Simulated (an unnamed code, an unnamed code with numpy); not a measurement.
# Carriers in AlN, part 2 of 2

How do electrons and holes move in AlN? Find the band edges, their curvature and the transport coefficients against doping.

unnamed code; DFT LDA, scalar-relativistic, plane waves, PAW.

So far, gap on the ground-state mesh (eV): step 2 (a first look on a coarse mesh) 4.24; step 3 (the cell as tabulated) 4.21; step 4 (bands over the whole zone) 4.21; step 7 (curvature at the band edges) 4.21.

The database entry behind the starting cell differs from later determinations by our own check (inner coordinate u about 0.002 short), so it need not match the best structure at ambient conditions.

## Step 8: Boltzmann transport at constant relaxation time

Boltzmann transport with one relaxation time: doping only moves the chemical potential, and τ drops out of the Seebeck and Hall coefficients.

This step: DFT LDA, scalar-relativistic, plane waves, PAW (unnamed code with numpy post-processing).

Numbers from this step:

| Item | Value |
| --- | --- |
| hole density-of-states mass at 300 K | 1.68 m_e, all valleys |
| electron density-of-states mass at 300 K | 0.31 m_e, all valleys; rough where light |
| gap used | 4.211 eV |

Rigid bands, constant relaxation time; rows that the mesh does not resolve are left out; y agrees with x. Transport, by row, the first 40 of 47 rows:

```csv
T (K),"doping (cm^-3, + holes)",mu - E_VBM (eV),S x (uV/K),S z (uV/K),sigma/tau x (1/(Ω m s)),sigma/tau z (1/(Ω m s)),kappa_e/tau x (W/(m K s)),kappa_e/tau z (W/(m K s)),S² sigma/tau x (W/(m K² s)),S² sigma/tau z (W/(m K² s)),"R_H, B along z (cm³/C)",Lorenz number (1e-8 V²/K²),conductivity mass (m_e),minority/majority carriers,mean S with tau ~ 1/DOS (uV/K)
300,-1.00e21,4.93,-39.7,-50,5.49e19,7.19e19,4.18e14,5.39e14,8.63e10,1.80e11,-0.0062,2.52,0.466,8.20e-85,14.2
300,-3.00e20,4.672,-23.3,-24.2,2.08e19,2.10e19,1.51e14,1.55e14,1.12e10,1.23e10,-0.0208,2.43,0.406,5.90e-80,-8.7
300,-1.00e20,4.447,-45,-44.2,7.85e18,8.02e18,5.55e13,5.68e13,1.59e10,1.57e10,-0.0625,2.36,0.356,1.10e-75,-19.2
300,-3.00e19,4.316,-91.8,-90.3,2.52e18,2.62e18,1.65e13,1.71e13,2.12e10,2.14e10,-0.208,2.17,0.331,5.60e-73,-61.9
300,-3.00e18,4.207,-252.1,-250.3,2.61e17,2.76e17,1.49e12,1.56e12,1.66e10,1.73e10,-2.08,1.89,0.318,3.80e-70,-209.1
300,-1.00e18,4.175,-343.2,-341.2,8.73e16,9.27e16,4.88e11,5.14e11,1.03e10,1.08e10,-6.23,1.86,0.316,4.00e-69,-298.1
300,-1.00e17,4.114,-539.9,-538,8.75e15,9.29e15,4.85e10,5.10e10,2.55e9,2.69e9,-62.2,1.84,0.316,4.30e-67,-493.9
300,1.00e17,0.163,789.3,737,8.10e14,7.32e15,4.97e9,3.32e10,5.05e8,3.97e9,54.9,1.61,0.946,4.30e-67,697.7
300,1.00e18,0.1034,590.9,538.8,8.11e15,7.30e16,4.97e10,3.32e11,2.83e9,2.12e10,5.48,1.61,0.947,4.30e-69,499.4
300,3.00e18,0.0747,496.4,444.4,2.44e16,2.18e17,1.49e11,9.97e11,6.00e9,4.31e10,1.83,1.62,0.95,4.70e-70,405.2
300,1.00e19,0.0426,393.4,341.9,8.15e16,7.19e17,5.01e11,3.32e12,1.26e10,8.40e10,0.545,1.63,0.959,4.10e-71,303.1
300,3.00e19,0.0114,300.5,250.7,2.47e17,2.08e18,1.53e12,9.90e12,2.23e10,1.31e11,0.18,1.68,0.983,4.10e-72,212.8
300,1.00e20,-0.0291,202.9,157.8,8.48e17,6.28e18,5.47e12,3.24e13,3.49e10,1.56e11,0.052,1.81,1.06,2.60e-73,122.5
300,3.00e20,-0.0817,127.6,88.7,2.62e18,1.54e19,1.89e13,9.06e13,4.28e10,1.21e11,0.0166,2.08,1.23,1.10e-74,56
300,1.00e21,-0.1753,90.6,44.1,9.19e18,3.38e19,7.57e13,2.37e14,7.54e10,6.56e10,0.00805,2.49,1.62,9.00e-77,2.7
600,-1.00e21,4.91,-73.1,-87.9,5.41e19,7.03e19,8.89e14,1.10e15,2.89e11,5.44e11,-0.00625,2.69,0.474,1.10e-42,38.5
600,-3.00e20,4.661,-52.2,-58.4,2.04e19,2.11e19,3.20e14,3.59e14,5.57e10,7.20e10,-0.0209,2.69,0.409,4.40e-40,-10.9
600,-1.00e20,4.437,-86.8,-86.2,7.72e18,7.89e18,1.02e14,1.06e14,5.82e10,5.86e10,-0.0626,2.22,0.362,1.00e-37,-46.3
600,-3.00e19,4.295,-158.3,-156.7,2.45e18,2.54e18,2.95e13,3.05e13,6.15e10,6.23e10,-0.209,2,0.341,5.20e-36,-112.6
600,-1.00e19,4.212,-241.2,-239.3,8.34e17,8.68e17,9.53e12,9.87e12,4.85e10,4.97e10,-0.625,1.9,0.333,7.80e-35,-193.1
600,-3.00e18,4.141,-340.4,-338.4,2.52e17,2.63e17,2.81e12,2.92e12,2.92e10,3.01e10,-2.08,1.86,0.331,1.00e-33,-290.9
600,-1.00e18,4.081,-433.8,-431.7,8.41e16,8.79e16,9.33e11,9.68e11,1.58e10,1.64e10,-6.25,1.84,0.33,9.90e-33,-383.7
600,-1.00e17,3.961,-631.6,-629.5,8.42e15,8.80e15,9.31e10,9.66e10,3.36e9,3.49e9,-62.5,1.84,0.33,1.00e-30,-581.3
600,1.00e17,0.3897,913.5,835.7,8.88e14,4.88e15,1.48e10,4.74e10,7.41e8,3.41e9,69.7,1.93,1.27,1.00e-30,787.3
600,1.00e18,0.2706,715.1,637.4,8.88e15,4.88e16,1.48e11,4.74e11,4.54e9,1.98e10,6.97,1.93,1.27,1.00e-32,588.9
600,3.00e18,0.2136,620.6,542.8,2.67e16,1.46e17,4.45e11,1.42e12,1.03e10,4.30e10,2.32,1.93,1.27,1.10e-33,494.4
600,1.00e19,0.1508,517.3,439.6,8.90e16,4.84e17,1.48e12,4.73e12,2.38e10,9.35e10,0.699,1.94,1.28,1.00e-34,391.1
600,3.00e19,0.0924,424,346.4,2.68e17,1.43e18,4.48e12,1.42e13,4.81e10,1.72e11,0.234,1.96,1.29,1.10e-35,297.7
600,1.00e20,0.0247,324.9,247.7,8.99e17,4.54e18,1.52e13,4.67e13,9.49e10,2.78e11,0.0717,2.03,1.33,8.70e-37,198.2
600,3.00e20,-0.0463,243.3,166.5,2.75e18,1.20e19,4.69e13,1.36e14,1.63e11,3.33e11,0.0256,2.18,1.45,7.40e-38,114.1
600,1.00e21,-0.1466,175.8,102.2,9.59e18,2.95e19,1.57e14,4.01e14,2.96e11,3.08e11,0.00961,2.45,1.74,3.20e-39,39.8
900,-1.00e21,4.878,-102.4,-117.6,5.30e19,6.81e19,1.37e15,1.64e15,5.56e11,9.42e11,-0.0063,2.8,0.485,2.00e-28,36.6
900,-3.00e20,4.633,-91.1,-105.6,1.99e19,2.12e19,5.26e14,6.29e14,1.65e11,2.36e11,-0.0211,3.07,0.416,1.60e-26,-17
900,-1.00e20,4.416,-127.8,-131.1,7.49e18,7.71e18,1.58e14,1.77e14,1.22e11,1.32e11,-0.0629,2.41,0.373,7.90e-25,-71.7
900,-3.00e19,4.259,-208,-208.5,2.37e18,2.44e18,4.42e13,4.83e13,1.02e11,1.06e11,-0.209,2.12,0.353,2.00e-23,-151.6
900,-1.00e19,4.153,-295.2,-295,8.02e17,8.30e17,1.44e13,1.56e13,6.99e10,7.23e10,-0.628,2.02,0.347,2.40e-22,-238.2
900,-3.00e18,4.052,-396.2,-395.8,2.42e17,2.51e17,4.27e12,4.62e12,3.80e10,3.93e10,-2.09,1.99,0.345,2.90e-21,-338.9
900,-1.00e18,3.965,-490.1,-489.7,8.08e16,8.38e16,1.42e12,1.53e12,1.94e10,2.01e10,-6.28,1.98,0.344,2.70e-20,-432.7
900,-1.00e17,3.785,-688.2,-687.7,8.09e15,8.39e15,1.42e11,1.53e11,3.83e9,3.97e9,-62.8,1.97,0.344,2.70e-18,-630.7
900,1.00e17,0.6482,1006,913.2,9.53e14,3.47e15,2.41e10,6.14e10,9.65e8,2.90e9,86.5,2.26,1.57,2.70e-18,848.8
```

Mean of the diagonal. Table of Seebeck coefficient by p-type doping:

```csv
p-type doping (cm^-3),300 K (μV/K),600 K (μV/K),900 K (μV/K)
1.0e17,772,888,975
1.0e18,574,689,777
3.0e18,479,595,682
1.0e19,376,491,579
3.0e19,284,398,485
1.0e20,188,299,384
3.0e20,115,218,296
1.0e21,75.1,151,214
```

The density of states by energy, zero at the valence-band maximum; read off at these points:

energy (eV), density of states (states/eV/cell) and a bar:
```
   -1.500       2.88 #################
   -1.250       3.55 #####################
   -1.000       4.30 ##########################
   -0.820       5.03 ##############################
   -0.750       3.90 #######################
   -0.500       2.00 ############
   -0.250       0.95 ######
    0.000       0.04 
    0.250       0.00 
    0.500       0.00 
    0.750       0.00 
    1.000       0.00 
    1.250       0.00 
    1.500       0.00 
    1.750       0.00 
    2.000       0.00 
    2.250       0.00 
    2.500       0.00 
    2.750       0.00 
    3.000       0.00 
    3.250       0.00 
    3.500       0.00 
    3.750       0.00 
    4.000       0.00 
    4.250       0.01 
    4.500       0.03 
    4.750       0.05 
    5.000       0.40 ##
    5.250       0.85 #####
    5.500       1.42 ########
```

Settings: bands on 18×18×10 points, 1433 star functions (5 a point), sums on 108×108×60; no shift of the gap.

The thermal density-of-states mass of electrons, 0.31 mₑ, agrees with 0.31 mₑ from the curvature and the valley count.

## Step 9: Results

| Quantity | Value |
| --- | --- |
| gap | 4.211 eV, direct |
| valence-band maximum | Γ |
| conduction-band minimum | Γ |
| electron masses (mₑ) | 0.299, 0.31, 0.31 |
| hole masses (mₑ) | 0.233, 2.44, 2.44 |
| Seebeck coefficient at 300 K, p-type 1e19 cm⁻³ (x, y, z) | 393, 393, 342 µV/K |

What this shows: AlN has a direct gap of 4.21 eV at this level, from Γ to Γ, with conductivity masses of 0.31 mₑ (from the curvature) for electrons and 0.59 mₑ for holes. The conduction valley is nearly isotropic. At 1e20 cm⁻³ and 300 K the power factor over τ is larger for holes, by a factor of 4.8; equal relaxation times are assumed, which favours heavy bands. Between 1e17 and 1e18 cm⁻³ the Seebeck coefficient of holes falls by 198 µV/K, the (k/e) ln 10 = 198 µV/K a decade of a non-degenerate gas. Semilocal functionals usually give gaps that are too small, and light masses that are too light along with them. The cell is held at the given size, where this functional leaves a pressure of -4.7 GPa; gaps, masses and elastic constants belong to that cell. Heavy hole masses rest on level differences of a few meV, which the changing plane-wave count disturbs at this cutoff; they can be off by a quarter.

Measured cost of this study's runs, whether or not they are used above (unnamed code, LDA, AlN, cutoff 420 eV), all on 8 threads of Arm Neoverse V2, shared host:

| run | atoms | k-mesh | q-mesh | dense mesh | runs | wall time |
| --- | --- | --- | --- | --- | --- | --- |
| SCF | 4 | 6×6×4 | – | – | 1 | 0.33 s |
| relaxation of atoms | 4 | 9×9×6 | – | – | 1 | 2.1 s |
| SCF, dense-mesh levels and bands, from a saved state | 4 | 9×9×6 | – | 18×18×10 | 1 | 2.1 s |
| SCF and states at listed k-points, from a saved state | 4 | 9×9×6 | – | – | 4 | 0.68 to 1.9 s each |
| DFPT phonons | 4 | 9×9×6 | – | – | 1 | 14 s |
| SCF and states at listed k-points | 4 | 9×9×6 | – | – | 8 | 0.67 to 1.6 s each |
| DFPT phonons | 4 | 10×10×6 | 2×2×1 | – | 1 | 9.3 s |
| SCF and states at listed k-points | 16 | 3×3×3 | – | – | 37 | 0.93 to 2.1 s each |
| DFPT phonons | 4 | 12×12×6 | 4×4×2 | – | 3 | 1.8 min each |
| SCF and states at listed k-points | 128 | 2×2×2 | – | – | 13 | 61 s to 2 min each |
| cell relaxation | 4 | 12×12×6 | – | – | 2 | 2.5 to 2.9 s each |
| SCF and states at listed k-points, from a saved state | 4 | 12×12×6 | – | – | 2 | 0.91 to 0.93 s each |

Each time is that of one step. Some steps read the files of earlier runs, which need not all be listed here.

[Launcher and loader lines and one remark on files are left out of these logs.]

[Logs are printed without paths, hosts, clocks, repeated set-up lines and the standing remarks that a program may print on its own settings, such as how far it seeks lower states.]

[Hosts, paths, dates, database ids (printed as entryN), source tags and the programs' standing remarks are cut or masked in the printed files.]
